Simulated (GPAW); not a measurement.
# HfSeS (P3m1): G0W0 on several meshes in GPAW

Wanted: mesh dependence and cost of G0W0 for HfSeS (P3m1).

Method: LDA and many-body steps on it, plane waves, in GPAW 26.7.0.

## (1) The starting structure

Symmetry: P3m1, No. 156, trigonal system. The conventional cell has a = 3.702 Å, b = 3.702 Å, c = 6.283 Å, α = 90.00°, β = 90.00°, γ = 120.00°. Nearest to Hf lie 3 S at 2.54 Å and 3 Se at 2.67 Å. Nearest to Se lie 3 Hf at 2.67 Å. Nearest to S lie 3 Hf at 2.54 Å. Farther neighbours and most contacts between anions are not listed.

Structure file:

```xyz
3
Lattice="3.7020 0.0000 0.0000 -1.8510 3.2061 0.0000 0.0000 0.0000 6.2832" Properties=species:S:1:pos:R:3 pbc="T T T"
Hf    1.8510    1.0687    6.2085
Se    0.0000    0.0000    1.5236
S     0.0000    2.1374    4.8342
```

The cell and positions are those that the Materials Project relaxed with its own functionals (PBE, PBE+U or r2SCAN), kept fixed. Spin-orbit coupling is left out unless a step names it.

## (2) Empty states on the mesh, 3×3×2 mesh, 352 bands

This step: GPAW 26.7.0; DFT, LDA, plane waves, PAW.

The sums over transitions need many empty states on a uniform mesh; this step solves for them.

The input, run.py:

```python
import json
import numpy as np
from gpaw.mpi import world
from gpaw import GPAW

calc = GPAW('gs.gpw').fixed_density(kpts={'size': (3, 3, 2), 'gamma': True},
    parallel={'domain': 1, 'band': 1},
    txt='nscf.txt')
calc.diagonalize_full_hamiltonian(nbands=352)
calc.write('full.gpw', mode='all')
res = {}
kpts = calc.get_ibz_k_points()
res['kpts'] = kpts
res['eigenvalues'] = [calc.get_eigenvalues(kpt=k) for k in range(len(kpts))]
res['n_electrons'] = calc.get_number_of_electrons()

if world.rank == 0:
    with open('result.json', 'w') as f:
        json.dump(res, f, default=lambda x: x.tolist())
```

On the command line:

```
$ mpirun -n 4 gpaw python run.py
```

Numbers of over 12 decimals in the logs are rounded to 6 here.

What it wrote:

```text
Diagonalizing LCAO Hamiltonian
Converting LCAO to pw mode
convergence criteria:
- Maximum integral of absolute [eigenst]ate change: 4e-08 eV^2 / valence electron
maximum number of iterations: 100

SCF iterations
|iter     |     time |      energy | eigst |  dens |
|iter:   1|  |             | +0.49 |       |
|iter:   2|  |             | -0.85 |       |
|iter:   3|  |             | -2.07 |       |
[...]
|iter:   9|  |             | -6.74 |       |
|iter:  10|  |             | -7.29 |       |
|iter:  11|  |             | -7.72c|       |
SCF steps: 11
  __  _  _
 | _ |_)|_||  |
 |__||  | ||/\| - 26.7.0

Input parameters:
  mode=PW(ecut=450.000000),
  convergence={'density': 1e-06, 'bands': -3},
  gpts=array([20, 20, 32]),
  kpts=MonkhorstPack(size=(3, 3, 2), gamma=True),
  maxiter=100,
  nbands=19,
  occupations=Occupations(name='fermi-dirac', width=0.001, fixmagmom=False),
  parallel={'domain': 1, 'band': 1},
  xc=XC(name='LDA')
Matrix size: 1629x1629
# Writing to full.gpw (mode='all')
  [... matrices ...]

timing:  # [seconds]
  Total: 7.947  # ━━━━━━━━━━━━━━━━━━━━━━━━━━━━━━━━━━━━━━━━━━━━━━━━━━━━━━━━━━━
```

Elapsed: 13 s, on 4 MPI ranks of Intel Xeon 6975P-C (Granite Rapids), shared host; peak memory 1.4 GiB; 51 s of CPU time.

This step gave:

```
gap                                                           : 0.8242 eV
k of the valence top                                          : 0, 0, 0
k of the conduction bottom                                    : 0.3333, 0, 0.5
least direct gap                                              : 1.471 eV
k points computed                                             : 6
lowest point of the top converged band, above the valence top : 148.9962 eV
```

On this mesh the gap is 0.824 eV.

## (3) 3×3×2

Now the one-shot GW correction: screening in the RPA, then the self-energy of the levels asked for.

This step: G0W0 on LDA, plane waves, PAW.

The input, run.py:

```python
import json
import numpy as np
from gpaw.mpi import world
from gpaw.response.g0w0 import G0W0

gw = G0W0('full.gpw',
    filename='gw',
    kpts=[0, 3],
    bands=(10, 14),
    ecut=48,
    nbands=56,
    integrate_gamma='WS',
    ppa=True)
gw.calculate()
res = {mode: {k: v for k, v in r.items() if k != 'sigma_eskwn'}
       for mode, r in gw.all_results.items()}

if world.rank == 0:
    with open('result.json', 'w') as f:
        json.dump(res, f, default=lambda x: x.tolist())
```

On the command line:

```
$ mpirun -n 4 gpaw python run.py
```

What it wrote:

```text
Using integrator: PointIntegrator
FrequencyGridDescriptor(from 0.000+0.000j to 0.000+27.211j eV, 2 points)
Nonperiodic BCs:  [False False False]
Using integrator: PointIntegrator
FrequencyGridDescriptor(from 0.000+0.000j to 0.000+27.211j eV, 2 points)
Nonperiodic BCs:  [False False False]
  ___  _ _ _
 |   || | | |
 | | || | | |
 |__ ||_____|
 |___|

BZ k-points: Symmetries present (total): 6

  [... matrices ...]
18 k-points: 3 x 3 x 2 Monkhorst-Pack grid + [0.000000,0.000000,1/4]
6 k-points in the irreducible part of the Brillouin zone
       k-points in crystal coordinates                weights
   0:     0.00000000    0.00000000    0.00000000          1/18
   1:     0.00000000    0.00000000    0.50000000          1/18
   2:     0.33333333    0.00000000    0.00000000          6/18
   3:     0.33333333    0.00000000    0.50000000          6/18
   4:     0.33333333    0.33333333    0.00000000          2/18
   5:     0.33333333    0.33333333    0.50000000          2/18

Distributing spins, k-points and bands (1 x 2 x 4) over 4 processes
Number of blocks: 1

Quasi particle states:
k-points (IBZ indices): [0, 3]
Band range: (10, 14)
  [... matrices ...]
Computational parameters:
Plane wave cut-off: 48 eV
Number of bands: 56
Coulomb cutoff: None
Broadening: 0.1 eV

fxc modes: GW
Kernel: RPA
Using Godby-Needs plasmon-pole approximation:
  Fitting energy: i*E0, E0 = 1.000 Hartree
Summing all q:

Calculating screened Coulomb potential
No Coulomb truncation
FrequencyGridDescriptor(from 0.000+0.000j to 0.000+27.211j eV, 2 points)
Removing empty qpoint cache files...

Calculating chi0 body with:
    Ground state adapter containing:
    Number of spins: 1
    Number of kpoints: 18
    Number of irreducible kpoints: 6
    Number of completely occupied states: 12
    Number of partially occupied states: 12
    Occupied states memory: 2.34375 M / cpu

    Linear response parametrization:
    q_c: [0.0, 0.0, 0.0]
    Number of frequency points: 2
    Planewave cutoff: 48.0
    Number of bands: 56
    Number of planewaves: 55
    Broadening (eta): 1e-06
    comm.size: 4
    kncomm.size: 4
    blockcomm.size: 1

    Memory estimate of potentially large arrays:
        chi0_wGG: 0.092316 M / cpu
Integrating chi0 body.

Symmetries of q_c:
    Direct symmetries (Uq -> q): 6
    Indirect symmetries (TUq -> q): 6
In total 12 allowed symmetries.

  [... matrices ...]
6 groups of equivalent kpoints. 66.666667% reduction.

Integral kind: response function
Integrating chi0 head and wings.

Symmetries of q_c:
    Direct symmetries (Uq -> q): 6
    Indirect symmetries (TUq -> q): 6
In total 12 allowed symmetries.

  [... matrices ...]
6 groups of equivalent kpoints. 66.666667% reduction.

Integral kind: response function wings

Calculating chi0 body with:
    Ground state adapter containing:
    Number of spins: 1
    Number of kpoints: 18
    Number of irreducible kpoints: 6
    Number of completely occupied states: 12
    Number of partially occupied states: 12
    Occupied states memory: 2.34375 M / cpu

[... the further q-points ...]

Results:
f:      Occupation numbers
eps:     KS-eigenvalues [eV]
vxc:     KS vxc [eV]
exx:     Exact exchange [eV]
sigma:   Self-energies [eV]
dsigma:  Self-energy derivatives
Z:       Renormalization factors
qp:      QP-energies [eV]

k-point 0 (0): (0.000, 0.000, 0.000)                GW
band       f     eps     vxc     exx   sigma  dsigma       Z      qp
                                                                   GW
  10   1.000   4.917 -16.201 -18.284   2.368  -0.261   0.793   5.143
  11   1.000   4.917 -16.201 -18.284   2.371  -0.261   0.793   5.145
  12   0.000   6.387 -16.354 -10.569  -4.078  -0.257   0.795   7.745
  13   0.000   6.387 -16.354 -10.569  -4.077  -0.257   0.795   7.745

k-point 1 (3): (0.333, 0.000, 0.500)                GW
band       f     eps     vxc     exx   sigma  dsigma       Z      qp
                                                                   GW
  10   1.000   3.758 -15.114 -17.521   2.528  -0.271   0.787   3.853
  11   1.000   3.793 -15.575 -17.858   2.446  -0.266   0.790   3.922
  12   0.000   5.741 -14.832  -9.719  -3.684  -0.252   0.799   6.882
  13   0.000   7.972 -17.747 -11.422  -4.452  -0.272   0.786   9.445
```

Run time: 9 s. Hardware: 4 MPI ranks; peak memory 1.2 GiB.

This step gave:

```yaml
g0w0_gap_on_the_points_computed: 1.737 eV
least_direct_g0w0_gap_on_the_computed_points: 2.599 eV
z_at_the_valence_top: 0.7931
z_at_the_conduction_bottom: 0.7987
starting_gap_on_the_mesh: 0.8242 eV
k_of_the_valence_top: 0, 0, 0
k_of_the_conduction_bottom: 0.3333, 0, 0.5
```

The gap on the mesh goes from 0.82 eV to 1.74 eV, a correction of +0.91 eV.

## (4) Empty states on the mesh, 6×6×4 mesh, 66 bands

This step: DFT, LDA, plane waves, PAW.

The input, run.py:

```python
import json
import numpy as np
from gpaw.mpi import world
from gpaw import GPAW

calc = GPAW('gs.gpw').fixed_density(kpts={'size': (6, 6, 4), 'gamma': True},
    nbands=77,
    convergence={'bands': 66},
    txt='nscf.txt')
calc.write('full.gpw', mode='all')
res = {}
kpts = calc.get_ibz_k_points()
res['kpts'] = kpts
res['eigenvalues'] = [calc.get_eigenvalues(kpt=k) for k in range(len(kpts))]
res['n_electrons'] = calc.get_number_of_electrons()

if world.rank == 0:
    with open('result.json', 'w') as f:
        json.dump(res, f, default=lambda x: x.tolist())
```

On the command line:

```
$ mpirun -n 4 gpaw python run.py
```

What it wrote:

```text
Diagonalizing LCAO Hamiltonian
Converting LCAO to pw mode
convergence criteria:
- Maximum integral of absolute [eigenst]ate change: 4e-08 eV^2 / valence electron
maximum number of iterations: 100

SCF iterations
|iter     |     time |      energy | eigst |  dens |
|iter:   1|  |             | +3.74 |       |
|iter:   2|  |             | +2.49 |       |
|iter:   3|  |             | +1.28 |       |
[...]
|iter:  13|  |             | -6.45 |       |
|iter:  14|  |             | -6.95 |       |
|iter:  15|  |             | -7.48c|       |
SCF steps: 15
  __  _  _
 | _ |_)|_||  |
 |__||  | ||/\| - 26.7.0

Input parameters:
  mode=PW(ecut=450.000000),
  convergence={'bands': 66},
  gpts=array([20, 20, 32]),
  kpts=MonkhorstPack(size=(6, 6, 4), gamma=True),
  maxiter=100,
  nbands=77,
  occupations=Occupations(name='fermi-dirac', width=0.001, fixmagmom=False),
  parallel={},
  xc=XC(name='LDA')
# Writing to full.gpw (mode='all')
  [... matrices ...]

timing:  # [seconds]
  Total: 0.081  # ━━━━━━━━━━━━━━━━━━━━━━━━━━━━━━━━━━━━━━━━━━━━━━━━━━━━━━━━━━━
```

The job ended after 19 s (4 MPI ranks; peak memory 0.79 GiB; 74 s of CPU time).

This step gave:

| Property | Result |
| --- | --- |
| gap | 0.6467 eV |
| k of the valence top | 0, 0, 0 |
| k of the conduction bottom | 0.5, 0.5, 0.5 |
| least direct gap | 1.471 eV |
| k points computed | 24 |
| lowest point of the top converged band, above the valence top | 38.26 eV |

On this mesh the gap is 0.647 eV.

## (5) 6×6×4

This step: G0W0 on LDA, plane waves, PAW.

The input, run.py:

```python
import json
import numpy as np
from gpaw.mpi import world
from gpaw.response.g0w0 import G0W0

gw = G0W0('full.gpw',
    filename='gw',
    kpts=[0, 23],
    bands=(10, 14),
    ecut=48,
    nbands=56,
    integrate_gamma='WS',
    ppa=True)
gw.calculate()
res = {mode: {k: v for k, v in r.items() if k != 'sigma_eskwn'}
       for mode, r in gw.all_results.items()}

if world.rank == 0:
    with open('result.json', 'w') as f:
        json.dump(res, f, default=lambda x: x.tolist())
```

On the command line:

```
$ mpirun -n 4 gpaw python run.py
```

What it wrote:

```text
Using integrator: PointIntegrator
FrequencyGridDescriptor(from 0.000+0.000j to 0.000+27.211j eV, 2 points)
Nonperiodic BCs:  [False False False]
Using integrator: PointIntegrator
FrequencyGridDescriptor(from 0.000+0.000j to 0.000+27.211j eV, 2 points)
Nonperiodic BCs:  [False False False]
  ___  _ _ _
 |   || | | |
 | | || | | |
 |__ ||_____|
 |___|

BZ k-points: Symmetries present (total): 6

  [... matrices ...]
144 k-points: 6 x 6 x 4 Monkhorst-Pack grid + [1/12,1/12,1/8]
24 k-points in the irreducible part of the Brillouin zone
       k-points in crystal coordinates                weights
   0:     0.00000000    0.00000000    0.00000000          1/144
   1:     0.00000000    0.00000000    0.25000000          2/144
   2:     0.00000000    0.00000000    0.50000000          1/144
[...]
9:     0.33333333   -0.16666667    0.50000000          6/144
          ...
  23:     0.50000000    0.50000000    0.50000000          3/144

Distributing spins, k-points and bands (1 x 2 x 4) over 4 processes
Number of blocks: 1

Quasi particle states:
k-points (IBZ indices): [0, 23]
Band range: (10, 14)
  [... matrices ...]
Computational parameters:
Plane wave cut-off: 48 eV
Number of bands: 56
Coulomb cutoff: None
Broadening: 0.1 eV

fxc modes: GW
Kernel: RPA
Using Godby-Needs plasmon-pole approximation:
  Fitting energy: i*E0, E0 = 1.000 Hartree
Summing all q:

Calculating screened Coulomb potential
No Coulomb truncation
FrequencyGridDescriptor(from 0.000+0.000j to 0.000+27.211j eV, 2 points)
Removing empty qpoint cache files...

Calculating chi0 body with:
    Ground state adapter containing:
    Number of spins: 1
    Number of kpoints: 144
    Number of irreducible kpoints: 24
    Number of completely occupied states: 12
[...]
q_c: [1.3877787807814457e-17, 1.3877787807814457e-17, 0.0]
    Number of frequency points: 2
    Planewave cutoff: 48.0
    Number of bands: 56
    Number of planewaves: 55
    Broadening (eta): 1e-06
    comm.size: 4
    kncomm.size: 4
    blockcomm.size: 1

    Memory estimate of potentially large arrays:
        chi0_wGG: 0.092316 M / cpu
Integrating chi0 body.

Symmetries of q_c:
    Direct symmetries (Uq -> q): 6
    Indirect symmetries (TUq -> q): 6
In total 12 allowed symmetries.

  [... matrices ...]
24 groups of equivalent kpoints. 83.333333% reduction.

Integral kind: response function
Integrating chi0 head and wings.

Symmetries of q_c:
    Direct symmetries (Uq -> q): 6
    Indirect symmetries (TUq -> q): 6
In total 12 allowed symmetries.

  [... matrices ...]
24 groups of equivalent kpoints. 83.333333% reduction.

Integral kind: response function wings

Calculating chi0 body with:
    Ground state adapter containing:
    Number of spins: 1
    Number of kpoints: 144
    Number of irreducible kpoints: 24
    Number of completely occupied states: 12
    Number of partially occupied states: 12
[... the further q-points ...]

Results:
f:      Occupation numbers
eps:     KS-eigenvalues [eV]
vxc:     KS vxc [eV]
exx:     Exact exchange [eV]
sigma:   Self-energies [eV]
dsigma:  Self-energy derivatives
Z:       Renormalization factors
qp:      QP-energies [eV]

k-point 0 (0): (0.000, 0.000, 0.000)                GW
band       f     eps     vxc     exx   sigma  dsigma       Z      qp
                                                                   GW
  10   1.000   4.917 -16.201 -17.796   1.960  -0.258   0.795   5.208
  11   1.000   4.917 -16.201 -17.796   1.961  -0.258   0.795   5.208
  12   0.000   6.387 -16.354 -10.926  -3.787  -0.253   0.798   7.696
[...]
k-point 1 (23): (0.500, 0.500, 0.500)                GW
band       f     eps     vxc     exx   sigma  dsigma       Z      qp
                                                                   GW
[...]
12   0.000   5.563 -14.762 -10.140  -3.282  -0.250   0.800   6.635
  13   0.000   8.235 -18.432 -11.725  -4.712  -0.273   0.786   9.804
```

The job ended after 63 s (4 MPI ranks; peak memory 1.7 GiB; 4.2 min of CPU time).

This step gave:

- G0W0 gap on the points computed: 1.427 eV
- least direct G0W0 gap on the computed points: 2.488 eV
- Z at the valence top: 0.7951
- Z at the conduction bottom: 0.8002
- starting gap on the mesh: 0.6467 eV
- k of the valence top: 0, 0, 0
- k of the conduction bottom: 0.5, 0.5, 0.5

Against G0W0 in GPAW (3×3×2 mesh, 56 bands, screening to 48 eV, Godby-Needs plasmon pole), the gap moves by −0.309 eV.

## (6) The runs together

Times are wall times on 4 MPI ranks of Intel Xeon 6975P-C (Granite Rapids), shared host, good to a factor of about two.

```tsv
run	mesh	bands	screening cutoff (eV)	DFT gap (eV)	gap on the mesh (eV)	direct (eV)	time
3×3×2	3×3×2	56	48	0.824	1.737	2.599	9 s
6×6×4	6×6×4	56	48	0.647	1.427	2.488	63 s
```

## (7) Results

```
3×3×2        : 1.737 eV
6×6×4        : 1.427 eV
known limits : not at the basis limit; no spin-orbit coupling; coarse k mesh
```

**Reading.** 6×6×4: −0.309 eV against 3×3×2, −0.178 eV of it in the start. Bands and cutoff are finite, so the gap is not at the basis limit. The miss can reach some tenths of an eV and take either sign; the mesh is an error of its own. These stock PAW sets were not made for GW; the filled d or f shell of Hf and Se lies in the frozen core, which bears on start and correction. In the G0W0 runs levels were corrected at 2 k points alone, so a gap called «on the mesh» is the least over those, and an edge elsewhere would be missed. A denser mesh or path gives a starting gap of 0.65 eV: the GW mesh misses a band edge, so its gaps are not the fundamental one. The 3×3×2 mesh is coarse for this cell, which bears on the long-range parts of exchange and screening. The many-body steps are scalar-relativistic: spin-orbit coupling is not in them.

[Paths, hosts, dates, memory and timing lines, banners, echoed tables and standing remarks are left out of the program output.]

[Logs are printed without paths, hosts, clocks, repeated set-up lines and the standing remarks that a program may print on its own settings, such as how far it seeks lower states.]

[Runs of the session that timed out or met a known fault of the program may be left out.]

[Hosts, paths, dates, database ids (printed as entryN), source tags and the programs' standing remarks are cut or masked in the printed files.]
